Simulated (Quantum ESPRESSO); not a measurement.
# NbC (Fm-3m): coupling and resistivity with EPW, part 3 of 5

Wanted: λ, Tc and ρ(T) of NbC (Fm-3m) from Quantum ESPRESSO and EPW.

Quantum ESPRESSO 7.5; DFT PBE, scalar-relativistic, plane waves, PseudoDojo 0.4.1 norm-conserving pseudopotentials.

So far. Step 3 (Ground state): The Fermi level lies at 18.75 eV and the pressure is 0.022 GPa. Step 4 (Phonons on the coarse mesh): The lowest mode off the zone centre lies at 138 cm⁻¹ and the highest of all solved modes at 625 cm⁻¹, so the solved wavevectors are stable. The acoustic modes at the centre lie within 4.2 cm⁻¹ of zero before the sum rule is imposed.

## Step 7: Wannier functions and couplings

Projections Nb s, d and C s, p start 10 Wannier functions; states up to 2.5 eV over the Fermi level are frozen, and the projected functions are kept without the localisation step. Hamiltonian, force constants and couplings go to real space.

epw1.in reads:

```
--
 &inputepw
    prefix='x',
    outdir='./tmp',
    dvscf_dir='./save',
    elph=.true.,
    etf_mem=1,
    nbndsub=10,
    bands_skipped='exclude_bands = 1-4',
    use_ws=.true.,
    vme='wannier',
    asr_typ='crystal',
    nk1=9,
    nk2=9,
    nk3=9,
    nq1=3,
    nq2=3,
    nq3=3,
    amass(1)=92.9064,
    amass(2)=12.011,
    epwwrite=.true.,
    epwread=.false.,
    wannierize=.true.,
    num_iter=0,
    dis_win_max=58.75,
    dis_froz_max=21.248,
    proj(1)='Nb:s;d',
    proj(2)='C:s;p',
    wdata(1)='dis_num_iter = 600',
    wdata(2)='guiding_centres = .true.',
    wdata(3)='num_print_cycles = 50',
    wdata(4)='dis_mix_ratio = 0.7',
    band_plot=.true.,
    filkf='path.dat',
    filqf='path.dat',
    fsthick=100.0,
    efermi_read=.true.,
    fermi_energy=18.7484,
 /
```

Launch:

```sh
$ OMP_NUM_THREADS=1 mpirun -n 8 epw.x -nk 8 -in epw1.in > epw1.out
```

Output:

```text
[the first part of the log is left out]
     Number of WS vectors for phonons       81
     Number of WS vectors for electron-phonon       81
     Maximum number of cores for efficient parallelization      162
     Inside velocity step 1
     Velocity matrix elements calculated
     Writing Hamiltonian, Dynamical matrix and EP vertex in Wann rep to file
     ===================================================================
     Memory usage:  VmHWM =       573Mb
                   VmPeak =      1043Mb
     ===================================================================
     Using q-mesh file: path.dat
     WARNING: q-point weigths do not add up to 1 [loadqmesh_serial]
     Size of q point mesh for interpolation:         38
     Using k-mesh file: path.dat
     WARNING: k-point weigths do not add up to 1 [loadkmesh_para]
     Size of k point mesh for interpolation:         38
     Fermi energy coarse grid =  18.748424 eV
     ===================================================================
     Fermi energy is read from the input file: Ef =  18.748400 eV
     ===================================================================
     Skipping    4 occupied bands:
     The Fermi level will be determined with   9.00000 electrons
              ibndmin =     1  ebndmin =     5.354 eV
              ibndmax =    10  ebndmax =    36.404 eV
     Number of ep-matrix elements per pool :         3000 ~=   23.44 Kb (@ 8 bytes/ DP)
     We only need to compute       38 q-points
     ===================================================================
     Memory usage:  VmHWM =       573Mb
                   VmPeak =      1043Mb
     ===================================================================
```

It took 9.6 min on 8 MPI ranks of Arm Neoverse V2, shared host.

Numbers from this step:

| Property | Result |
| --- | --- |
| r.m.s. error of the interpolated bands from 2 eV under to 1 eV over the Fermi level | 7.7 meV |
| largest error in that range | 25.5 meV |
| lowest interpolated frequency on the path | 0 cm⁻¹ |

Electronic bands along the path, in eV, zero at the Fermi level; # counts the bands kept:

```
          point      #1     #2     #3     #4     #5     #6     #7    #8
              K  -11.35  -5.12  -4.22  -3.48  -0.31   2.43   3.35  5.49
0.46 of the way  -11.32  -5.64  -4.47  -3.99   0.12   2.05   2.27  3.80
              Γ  -13.39  -1.30  -1.30  -1.30  -0.23  -0.23  -0.23  0.34
        halfway  -12.00  -4.64  -3.79  -3.79   0.22   0.22   1.14  5.24
              L   -9.80  -7.50  -5.08  -5.08   2.09   2.09   3.49  5.78
        halfway  -10.62  -6.39  -4.55  -4.46   1.33   1.67   3.14  6.58
              W  -11.27  -4.61  -4.37  -4.37   1.51   1.51   3.17  5.12
        halfway  -11.70  -4.33  -4.07  -3.25  -0.37   2.86   3.17  3.65
              X  -12.06  -4.12  -3.87  -1.33  -1.33   1.95   3.16  3.16
```

The same for Wannier interpolation:

```
point      #1     #2     #3     #4     #5     #6     #7    #8
    K  -11.35  -5.12  -4.22  -3.48  -0.31   2.43   3.38  6.03
    Γ  -13.39  -1.30  -1.30  -1.30  -0.23  -0.23  -0.23  0.34
    L   -9.80  -7.51  -5.08  -5.08   2.06   2.06   3.52  8.86
    W  -11.27  -4.61  -4.37  -4.37   1.51   1.51   3.18  5.18
    X  -12.06  -4.12  -3.86  -1.31  -1.31   2.01   3.15  3.15
```

The first set of electronic bands as a text plot (rows in eV, shown from -8.0 to 8.0 only):

```
    7.7 |  **    *      ********      **       **
    7.0 |         **                  ***      ****
    6.3 | *                         **   **   *  ***        *****
    5.7 |**         *                      ***      ***  ***
    5.0 |  ***                     *                  ****
    4.3 |     ***    **          **                       **
    3.7 |**      ***   *                   ***              *
    3.0 |  *****    *           *        **   *******************
    2.3 |**   ****   ** **    **      ***  ****          ***   *
    1.7 |  ***    ***  *            **  *** *************       *
    1.0 |  *****    *******  *   *******         ***     *
    0.3 | *     **   ** ** ** ***  *                      **
   -0.3 |*        ***  *******  ***                         *
   -1.0 |            ***********                             ****
   -1.7 |               ***  ***                               *
   -2.3 |              ***    ***                            **
   -3.0 |            ***        ***                         *
   -3.7 |**      ******          ***                      ** ****
   -4.3 |************              *****         ****************
   -5.0 |*        **                    *********     *
   -5.7 | ***    *                  **             ***
   -6.3 |    ****                     **         **
   -7.0 |                               ***   ***
   -7.7 |                                  ***
         K                 Γ               L            W       X
```

Phonon branches along the path, in cm⁻¹:

```
          point  branch 1  branch 2  branch 3  branch 4  branch 5  branch 6
              K       157       182       211       532       561       562
0.46 of the way       107       195       209       536       570       604
              Γ         0         0         0       515       515       515
        halfway       128       128       206       543       543       585
              L       150       150       251       595       595       664
        halfway       147       183       229       565       581       613
              W       137       209       209       534       534       590
        halfway       153       186       195       522       523       550
              X       164       164       173       509       509       512
```

The phonon branches as a text plot (rows in cm⁻¹):

```
    650 |                               *******
    622 |     ***                   ****       ****
    595 |  *********               *    ******************
    567 |**      ******          ** ****       *****      **
    539 |***************      ******                ***********
    512 |            ************                           *****
    484 |
    456 |
    429 |
    401 |
    373 |
    346 |
    318 |
    290 |
    263 |                                *****
    235 |  *****                    *****     *****
    207 |**  *****                 *               **********
    180 |****     ***            **            ****         *****
    152 |****        **         *   ******************   ********
    124 |    ****      *         ***                  ***
     97 |        *********    ***
     69 |              ***    **
     41 |               ***  *
     14 |                 ***
         K                 Γ               L            W       X
```

Near the Fermi level the interpolated bands miss those of pw.x by 8 meV r.m.s. and 26 meV at most, each level matched to the nearest interpolated one; the r.m.s. value is under the 60 meV set for going on.

## Step 8: Coupling and Tc: fine k 16×16×16, q 8×8×8, width 0.15 eV, window 0.61 eV

The couplings are interpolated to a fine mesh near the Fermi level; their sum gives α²F and λ, and the linearised gap equation gives Tc.

a2f-1.in reads:

```
--
 &inputepw
    prefix='x',
    outdir='./tmp',
    dvscf_dir='./save',
    elph=.true.,
    etf_mem=1,
    nbndsub=10,
    bands_skipped='exclude_bands = 1-4',
    use_ws=.true.,
    vme='wannier',
    asr_typ='crystal',
    nk1=9,
    nk2=9,
    nk3=9,
    nq1=3,
    nq2=3,
    nq3=3,
    amass(1)=92.9064,
    amass(2)=12.011,
    epwwrite=.false.,
    epwread=.true.,
    wannierize=.false.,
    nkf1=16,
    nkf2=16,
    nkf3=16,
    nqf1=8,
    nqf2=8,
    nqf3=8,
    mp_mesh_k=.true.,
    ephwrite=.true.,
    eliashberg=.true.,
    liso=.true.,
    limag=.true.,
    tc_linear=.true.,
    tc_linear_solver='lapack',
    fsthick=0.61,
    degaussw=0.15,
    degaussq=0.5,
    nqstep=500,
    muc=0.13,
    wscut=0.3,
    nsiter=500,
    nstemp=7,
    temps=0.5 1.0 2.0 4.0 8.0 16.0 32.0,
 /
```

Launch:

```sh
$ OMP_NUM_THREADS=1 mpirun -n 8 epw.x -nk 8 -in a2f-1.in > a2f-1.out
```

Output:

```text
[the first part of the log is left out]
            Electron smearing (eV) =    0.150000000000000D+00
                 Fermi window (eV) =    0.610000000000000D+00
     Finish writing .ephmat files
     ===================================================================
     Memory usage:  VmHWM =        78Mb
                   VmPeak =       554Mb
     ===================================================================
     Finish writing dos file x.dos
     Finish writing phdos files x.phdos and x.phdos_proj
     ===================================================================
     Solve isotropic Eliashberg equations
     ===================================================================
     Finish reading freq file
                  Fermi level (eV) =     1.8721274731E+01
     DOS(states/spin/eV/Unit Cell) =     3.8581481019E-01
            Electron smearing (eV) =     1.5000000000E-01
                 Fermi window (eV) =     6.1000000000E-01
     Nr irreducible k-points within the Fermi shell =        64 out of       145
           5 bands within the Fermi window
     Finish reading egnv file
     Max nr of q-points =       262
     Finish reading ikmap files
     Start reading .ephmat files
     Finish reading .ephmat files
     a2f file is not found to estimate initial gap: calculating a2f files
     Finish reading a2f file
     Electron-phonon coupling strength =    1.2414330
     Estimated Tc using McMillan expression =  27.3275 K for muc =   0.1300
     Estimated Tc using Allen-Dynes modified McMillan expression =  29.8162 K
     Estimated Tc using SISSO machine learning model =  30.6882 K
     Estimated w_log =  28.3237 meV
     Estimated BCS superconducting gap using McMillan Tc =   4.1446 meV
     WARNING WARNING WARNING
     The code may crash since tempsmax =   32.000 K is larger than McMillan Tc =    27.328 K
     Start: Solving (isotropic) linearized Eliashberg equation with solver = lapack
     For the first Temp.    0.50  K
       Total number of frequency points nsiw(     1) =   1108
       Cutoff frequency wscut =     0.3001
     Superconducting transition temp. Tc is the one which has Max. eigenvalue close to 1
      -----------------------------------------------------------------
             Temp.       Max.         nsiw     wscut    Nr. of iters
             (K)       eigenvalue    (itemp)   (eV)      to Converge
      -----------------------------------------------------------------
             0.50      5.4227352     1108      0.3001        1
             1.00      4.6648281      554      0.3002        1
             2.00      3.9109004      277      0.3005        1
             4.00      3.1627449      139      0.3021        1
             8.00      2.4234264       69      0.3010        1
            16.00      1.6961032       35      0.3075        1
            32.00      0.9975240       17      0.3032        1
      -----------------------------------------------------------------
     Finish: Solving (isotropic) linearized Eliashberg equation
```

The job ended after 77 s (8 MPI ranks; 10 min of CPU time).

Numbers from this step:

* coupling constant λ: 1.241
* log mean phonon energy ħω_log: 28.32 meV
* density of states at the Fermi level: 0.3858 states/eV a spin and cell
* Fermi level on the fine mesh: 18.72 eV

The a2F by phonon energy; read off at these points:

```
phonon energy (meV)     a2F
                0.2       0
                2.4       0
                5.3       0
                7.4       0
                9.6  0.0092
               12.5  0.0554
               14.7   0.108
               16.1    1.27
               16.8    1.26
               19.7   0.217
               21.9    0.48
               23.4    1.04
               24.8   0.270
               27.0   0.482
               29.1   0.530
               32.0  0.0023
               34.2       0
               36.4       0
               39.3       0
               41.5       0
               43.6       0
               46.5       0
               48.7       0
               50.9       0
               53.8       0
               55.9       0
               58.1       0
               61.0       0
               63.2   0.083
               65.4    1.17
               67.5    1.31
               68.3   0.766
               70.4   0.647
               71.9    1.34
               73.3   0.487
               75.5   0.663
               77.7  0.0061
               80.6  3.0e-4
               82.7  0.0123
               84.9       0
               87.8       0
               90.0       0
```

λ = 1.24 and ħω_log = 28.3 meV. The eigenvalue passes 1 near 32 K.

## Step 9: Resistivity: fine k 20×20×20, q 10×10×10, adaptive width, window 0.32 eV

The Boltzmann equation is solved by iteration on a fine mesh; only states within the window around the Fermi level enter.

bte-1.in reads:

```
--
 &inputepw
    prefix='x',
    outdir='./tmp',
    dvscf_dir='./save',
    elph=.true.,
    etf_mem=1,
    nbndsub=10,
    bands_skipped='exclude_bands = 1-4',
    use_ws=.true.,
    vme='wannier',
    asr_typ='crystal',
    nk1=9,
    nk2=9,
    nk3=9,
    nq1=3,
    nq2=3,
    nq3=3,
    amass(1)=92.9064,
    amass(2)=12.011,
    epwwrite=.false.,
    epwread=.true.,
    wannierize=.false.,
    nkf1=20,
    nkf2=20,
    nkf3=20,
    nqf1=10,
    nqf2=10,
    nqf3=10,
    mp_mesh_k=.true.,
    scattering=.true.,
    iterative_bte=.true.,
    epmatkqread=.false.,
    assume_metal=.true.,
    int_mob=.false.,
    carrier=.false.,
    ngaussw=-99,
    mob_maxiter=200,
    broyden_beta=0.7,
    fsthick=0.32,
    degaussw=0.0,
    nstemp=6,
    temps=150 200 273 300 400 500,
    restart=.false.,
    selecqread=.false.,
 /
```

Launch:

```sh
$ OMP_NUM_THREADS=1 mpirun -n 8 epw.x -nk 8 -in bte-1.in > bte-1.out
```

Output:

```text
[the first part of the log is left out]
     =============================================================================================
     Start solving iterative Boltzmann Transport Equation
     =============================================================================================
     Iteration number:         1
     =============================================================================================
       Temp     Fermi        DOS        Population SR                 Conductivity
        [K]      [eV]    [states/Ry] [carriers per cell]               [Ohm.cm]^-1
     =============================================================================================
      150.000  18.7780   0.20060E+02  -0.27756E-16    0.464499E+05   -0.377457E-13    0.209507E-13
                                       0.53707E-14   -0.585305E-13    0.464499E+05   -0.440615E-13
                                       0.21755E-14    0.376504E-13    0.148290E-13    0.464499E+05
      200.000  18.7779   0.20588E+02   0.00000E+00    0.388109E+05   -0.503426E-13    0.544711E-13
                                      -0.18041E-14   -0.167604E-13    0.388109E+05    0.329185E-12
                                      -0.18386E-14   -0.837150E-14    0.223377E-13    0.388109E+05
      273.000  18.7768   0.18783E+02   0.55511E-16    0.326388E+05   -0.591361E-13    0.335199E-13
                                      -0.14919E-14   -0.665179E-13    0.326388E+05    0.405916E-13
                                       0.11730E-14    0.250209E-13    0.123804E-12    0.326388E+05
      300.000  18.7762   0.15026E+02   0.11102E-15    0.308796E+05    0.491028E-16    0.336504E-13
                                       0.55511E-16   -0.502812E-13    0.308796E+05   -0.243550E-13
                                      -0.11071E-15    0.167717E-13   -0.752909E-13    0.308796E+05
      400.000  18.7730   0.10400E+02  -0.22204E-15    0.254252E+05   -0.335863E-13    0.168868E-13
                                      -0.45103E-15   -0.167604E-13    0.254252E+05    0.506740E-13
                                      -0.79082E-15    0.167681E-13   -0.146654E-13    0.254252E+05
      500.000  18.7694   0.66663E+00  -0.55511E-16    0.213292E+05   -0.164985E-13    0.164882E-13
                                      -0.55511E-15    0.333899E-13    0.213292E+05   -0.683510E-13
                                       0.72514E-15    0.166304E-13    0.329971E-13    0.213292E+05
                                                      0.464499E+05    Max error
     [...]
     Iteration number:        17
     =============================================================================================
       Temp     Fermi        DOS        Population SR                 Conductivity
        [K]      [eV]    [states/Ry] [carriers per cell]               [Ohm.cm]^-1
     =============================================================================================
      150.000  18.7780   0.20060E+02   0.00000E+00    0.486632E+05   -0.159584E-15    0.377765E-13
                                      -0.87153E-14    0.202958E-14    0.486632E+05    0.398714E-13
                                      -0.13599E-14    0.376493E-13    0.856679E-13    0.486632E+05
      200.000  18.7779   0.20588E+02  -0.55511E-16    0.408687E+05   -0.208687E-13   -0.405939E-14
                                       0.27756E-16   -0.209505E-13    0.408687E+05    0.886468E-13
                                      -0.94351E-15    0.294683E-13   -0.290729E-13    0.408687E+05
      273.000  18.7768   0.18783E+02   0.00000E+00    0.345173E+05   -0.334553E-13    0.837921E-14
                                       0.20053E-14   -0.252716E-13    0.345173E+05   -0.277987E-12
                                      -0.34970E-14    0.251491E-13   -0.142267E-12    0.345173E+05
      300.000  18.7762   0.15026E+02   0.00000E+00    0.326884E+05   -0.587269E-13    0.837879E-14
                                       0.11102E-15    0.824926E-14    0.326884E+05    0.235955E-12
                                       0.11174E-14    0.252799E-13   -0.101103E-12    0.326884E+05
      400.000  18.7730   0.10400E+02   0.22204E-15    0.269714E+05   -0.504776E-13    0.168213E-13
                                      -0.17764E-14   -0.502157E-13    0.269714E+05   -0.133756E-12
                                       0.17765E-14    0.166997E-13   -0.135000E-12    0.269714E+05
      500.000  18.7694   0.66663E+00  -0.11276E-15    0.226494E+05    0.261881E-15   -0.167708E-13
                                      -0.61474E-15   -0.118665E-15    0.226494E+05    0.159318E-12
                                       0.44729E-15    0.166277E-13    0.752909E-13    0.226494E+05
                                                      0.926717E-06    Max error
```

It took 2.1 min on 8 MPI ranks.

This step gave:

```
iterations           : 17
resistivity at 300 K : 30.59 μΩ cm
```

Resistivity, by row:

```
T (K)  rho_xx (μΩ cm)  rho_yy  rho_zz  relaxation-time approximation, mean of the axes (μΩ cm)
  150           20.55   20.55   20.55                                                    16.96
  200           24.47   24.47   24.47                                                    20.04
  273           28.97   28.97   28.97                                                     23.7
  300           30.59   30.59   30.59                                                    25.03
  400           37.08   37.08   37.08                                                    30.41
  500           44.15   44.15   44.15                                                    36.29
```

ρ(300 K) = 30.6 μΩ cm; the relaxation-time start gave 25.0. One mesh does not show convergence. The largest adaptive width printed is 0.70 eV, against a window of 0.32 eV outside which no state is counted.

[end of part 3 of 5]

[The logs of pw.x and epw.x are selected lines.]

[Logs are printed without paths, hosts, clocks, repeated set-up lines and the standing remarks that a program may print on its own settings, such as how far it seeks lower states.]

[Hosts, paths, dates, database ids (printed as entryN), source tags and the programs' standing remarks are cut or masked in the printed files.]
